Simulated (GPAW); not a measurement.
# WS2 (Tungstenite): converging an optical spectrum

Aim: the local-field cutoff that the static response and the spectrum of WS2 (Tungstenite) need.

Method: DFT, PBE, plane-wave PAW (GPAW data sets), scalar-relativistic, RPA, optical limit, in GPAW 26.7.0.

The database entry behind the starting cell differs from later determinations by our own check (an axis about 1.4 % long against later determinations), so it need not match the best structure at ambient conditions.

### Step 1. The structure

Symmetry: P6_3/mmc, No. 194, hexagonal system. Conventional cell: a = 3.180 Å, b = 3.180 Å, c = 12.500 Å, α = 90.00°, β = 90.00°, γ = 120.00°. W has 6 S at 2.41 Å nearest. Nearest to S lie 3 W at 2.41 Å. Farther neighbours and most contacts between anions are not listed.

As a file:

```cif
data_structure
_symmetry_space_group_name_H-M 'P 1'
_symmetry_Int_Tables_number 1
_cell_length_a 3.1800
_cell_length_b 3.1800
_cell_length_c 12.5000
_cell_angle_alpha 90.000
_cell_angle_beta 90.000
_cell_angle_gamma 120.000
_cell_volume 109.47
loop_
_atom_site_label
_atom_site_type_symbol
_atom_site_fract_x
_atom_site_fract_y
_atom_site_fract_z
_atom_site_occupancy
W1 W 0.66667 0.33333 0.75000 1
W2 W 0.33333 0.66667 0.25000 1
S3 S 0.66667 0.33333 0.37500 1
S4 S 0.33333 0.66667 0.87500 1
S5 S 0.66667 0.33333 0.12500 1
S6 S 0.33333 0.66667 0.62500 1
```

### Step 2. Spectrum

Transitions between filled and empty bands, summed over the zone, give the optical response, so mesh, band count and broadening shape it.

The size of the dielectric matrix is changed.

The input, df.py:

```python
from gpaw.response.df import DielectricFunction

df = DielectricFunction('full.gpw', frequencies={'type': 'nonlinear', 'domega0': 0.03, 'omega2': 8},
                        ecut=15,
                        eta=0.12,
                        nbands=84,
                        txt='df.txt')
for direction in ['x']:
    df.get_dielectric_function(xc='RPA', direction=direction, filename=f'df_{direction}.csv')
```

The run is started by

```console
> OMP_NUM_THREADS=1 python df.py
```

Numbers of over 12 decimals in the logs are rounded to 6 here.

Output:

```text
Using integrator: PointIntegrator
NonLinearFrequencyDescriptor(from 0.000 to 105.287 eV, 545 points)
Nonperiodic BCs:  [False False False]
Using integrator: PointIntegrator
NonLinearFrequencyDescriptor(from 0.000 to 105.287 eV, 545 points)
Nonperiodic BCs:  [False False False]

Calculating chi0 body with:
    Ground state adapter containing:
    Number of spins: 1
    Number of kpoints: 432
    Number of irreducible kpoints: 50
    Number of completely occupied states: 26
    Number of partially occupied states: 26

    Linear response parametrization:
    q_c: [0.0, 0.0, 0.0]
[...]
Calculating chi0 optical extensions with:
    Ground state adapter containing:
    Number of spins: 1
    Number of kpoints: 432
    Number of irreducible kpoints: 50
    Number of completely occupied states: 26
    Number of partially occupied states: 26

    Linear response parametrization:
    Number of frequency points: 545
    Planewave cutoff: 15.0
    Number of bands: 84
    Number of planewaves: 7
    Broadening (eta): 0.12
Integrating chi0 head and wings.

Symmetries of q_c:
    Direct symmetries (Uq -> q): 12
    Indirect symmetries (TUq -> q): 0
In total 12 allowed symmetries.

50 groups of equivalent kpoints. 88.425926% reduction.

Integral kind: spectral function wings
```

The job ended after 65 s (1 thread of Arm Neoverse V2, shared host; peak memory 0.3 GiB).

The Im ε, E ∥ x has structure finer than the step of the table below, so its rows give means over 0.5 eV, whole bins alone (the curve runs from 0 to 14.0 eV). Peaks (eV: height): 2.98: 17.1, 4.65: 14.4.

Values under the direct gap are tails of Lorentzian lines. Table of Im ε, E ∥ x by photon energy; means over each step:

photon energy (eV), Im ε, E ∥ x and a bar:
```
      0.5        0.1 
      1.0        0.3 
      1.5        1.5 ###
      2.0        4.0 #######
      2.5       12.9 ########################
      3.0       16.0 ##############################
      3.5       14.0 ##########################
      4.0       11.6 ######################
      4.5       12.9 ########################
      5.0       12.0 #######################
      5.5        9.5 ##################
      6.0        9.7 ##################
      6.5        8.3 ###############
      7.0        6.7 ############
      7.5        5.7 ###########
      8.0        4.3 ########
      8.5        4.3 ########
      9.0        3.8 #######
      9.5        4.2 ########
     10.0        4.0 #######
     10.5        3.9 #######
     11.0        4.3 ########
     11.5        4.0 #######
     12.0        3.3 ######
     12.5        2.8 #####
     13.0        2.6 #####
     13.5        2.4 ####
```

### Step 3. Local-field cutoff

This series holds local fields. The dielectric matrix grows with this cutoff, and its cost grows faster.

df.py, as its differences from that of step 2:

```diff
@@ -3,3 +3,3 @@
 df = DielectricFunction('full.gpw', frequencies={'type': 'nonlinear', 'domega0': 0.03, 'omega2': 8},
-                        ecut=15,
+                        ecut=25,
                         eta=0.12,
```

The other runs of the series differ from it in this setting alone.

```
local-field cutoff  electronic dielectric constant ε∞ along x  against the last (%)  main peak (eV)  curve against the last (%)     time  memory (GiB)
             15 eV                                      13.11                +10.49            2.97                        13.9     65 s           0.3
             25 eV                                       12.7                 +6.99            3.00                         7.5     66 s          0.32
             35 eV                                      12.48                 +5.20            3.01                         6.6     65 s          0.33
             90 eV                                      12.12                 +2.09            3.36                         1.9     84 s           1.6
            110 eV                                      11.95                 +0.65            3.38                         0.7     98 s           2.3
            140 eV                                      11.87                 +0.00            3.40                         0.0  2.2 min           4.2
```

The curve's departure is the area between Im ε of a run and of the last, over the area under the last, as far as both reach. Times are for 1 thread of Arm Neoverse V2, shared host.

The Im ε has structure finer than the step of the table below, so its rows give means over 0.5 eV, whole bins alone (the curve runs from 0 to 14.0 eV). Peaks (eV: height): 15 eV 2.98: 17.1, 4.65: 14.4; 90 eV 3.34: 16.4, 4.65: 12.9; 140 eV 3.38: 15.8, 4.65: 12.8.

The runs together. Im ε against photon energy; means over each step:

```
photon energy (eV)  15 eV  90 eV  140 eV
               0.5  0.131  0.114   0.109
               1.0  0.348  0.297   0.284
               1.5   1.45   1.21    1.15
               2.0   4.00   3.20    3.04
               2.5   12.9   9.80    9.11
               3.0   16.0   14.2    13.3
               3.5   14.0   15.6    15.2
               4.0   11.6   12.9    13.0
               4.5   12.9   11.9    11.8
               5.0   12.0   10.9    10.9
               5.5   9.52   8.38    8.40
               6.0   9.69   8.33    8.37
               6.5   8.28   7.39    7.45
               7.0   6.70   6.25    6.32
               7.5   5.68   5.61    5.64
               8.0   4.28   4.10    4.13
               8.5   4.26   4.10    4.12
               9.0   3.77   3.62    3.65
               9.5   4.21   3.97    4.00
              10.0   4.04   3.49    3.54
              10.5   3.91   3.20    3.24
              11.0   4.30   3.49    3.52
              11.5   3.97   3.32    3.33
              12.0   3.34   2.89    2.90
              12.5   2.81   2.36    2.36
              13.0   2.58   2.20    2.20
              13.5   2.38   2.05    2.05
```

From 110 eV on, the result stays within 1 % of the last run, at 75 % of its time. The whole curve is within 5 % from 90 eV on.

### Step 4. Summary of results

```yaml
local_field_cutoff: 110 eV (11.95, 98 s)
```

What this shows: Settings that hold the static response within 1 %: local-field cutoff: 110 eV. The cheapest run is off by 10.5 %. For the whole curve within 5 %: local-field cutoff: 90 eV. The other settings weren't varied here. Convergence concerns the numerics only. Excitons and phonon-assisted transitions are missing; PBE gaps are as a rule too small, which pulls the onset down and ε∞ up. Spin-orbit coupling is left out although heavy atoms are present. The sum runs over mesh points, so small or evenly spaced maxima can still be ripples of the mesh. The local-field cutoff is low, so local fields may not be converged. In this version of GPAW the matrix elements of the optical limit are incomplete, which can lower ε − 1 by up to a tenth where first-row anions or d states rule, and shift it by more in d metals.

[Machine, clock and banner lines and Python warnings are left out of the logs.]

[Logs are printed without paths, hosts, clocks, repeated set-up lines and the standing remarks that a program may print on its own settings, such as how far it seeks lower states.]

[Hosts, paths, dates, database ids (printed as entryN), source tags and the programs' standing remarks are cut or masked in the printed files.]
